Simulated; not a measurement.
Computed results, one entry a study.

## SrMoO3 (Pm-3m): phonons and vibrational spectra

The structure is cubic, space group Pm-3m (No. 221). Conventional cell: a = 3.951 Å, b = 3.951 Å, c = 3.951 Å, α = 90.00°, β = 90.00°, γ = 90.00°. Sr has 12 O at 2.79 Å nearest. Nearest to Mo lie 6 O at 1.98 Å. O has 2 Mo at 1.98 Å and 4 Sr at 2.79 Å nearest. Farther neighbours and most contacts between anions are not listed.

```yaml
method: DFT PBEsol, scalar-relativistic, plane waves, PAW; PAW set soft_1
program: unnamed code
settings_of_one_run: cutoff 420 eV, 12×12×12 k-mesh, 4×4×4 q-mesh, Methfessel-Paxton occupations, smearing width 0.2 eV, PAW set soft 1
cost: 5 runs, 32 min in all on 4 threads of Arm Neoverse V2, shared host (the runs of this entry)
notes: The program’s warnings: eigensolver not converged and vibrations at or below zero. Magnetic starts were tried first and their moments did not last, so the runs shown are non-magnetic; if the real compound is magnetic, its cell and modes can differ much. With no gap, or one that is small against the smearing, the frequencies hang on the k mesh and the smearing, most of all near Kohn anomalies. The PAW files were made for PBE and serve the other functionals too. A phonon run warned that its eigensolver left some bands unconverged in a pass. These are harmonic frequencies at zero temperature: anharmonic shifts, linewidths and thermal expansion are left out.
space_group_after_relaxation_within_0p01_a: Pm-3m
volume_per_atom: 12.3 Å³
electronic_character: no gap on this mesh
highest_optical_mode_at_the_zone_centre_no_lo_to_term: 644 cm⁻¹
lowest_optical_zone_centre_mode: 105 cm⁻¹
lowest_mode_on_the_q_mesh_acoustic_modes_at_gamma_apart: -21.2 cm⁻¹
highest_frequency_on_the_path_or_at_a_solved_wavevector: 714 cm⁻¹
imaginary_modes_on_the_4x4x4_q_mesh: yes
```

Modes are clearly imaginary (beyond 10i cm⁻¹) at 2 of the 10 irreducible wavevectors, most at q = (-0.5, -0.5, -0.5) (21.2i cm⁻¹), so this structure is not a minimum of the energy. The optical modes at Γ span 105 to 644 cm⁻¹.

[Logs are printed without paths, hosts, clocks, repeated set-up lines and the standing remarks that a program may print on its own settings, such as how far it seeks lower states.]

[Hosts, paths, dates, database ids (printed as entryN), source tags and the programs' standing remarks are cut or masked in the printed files.]
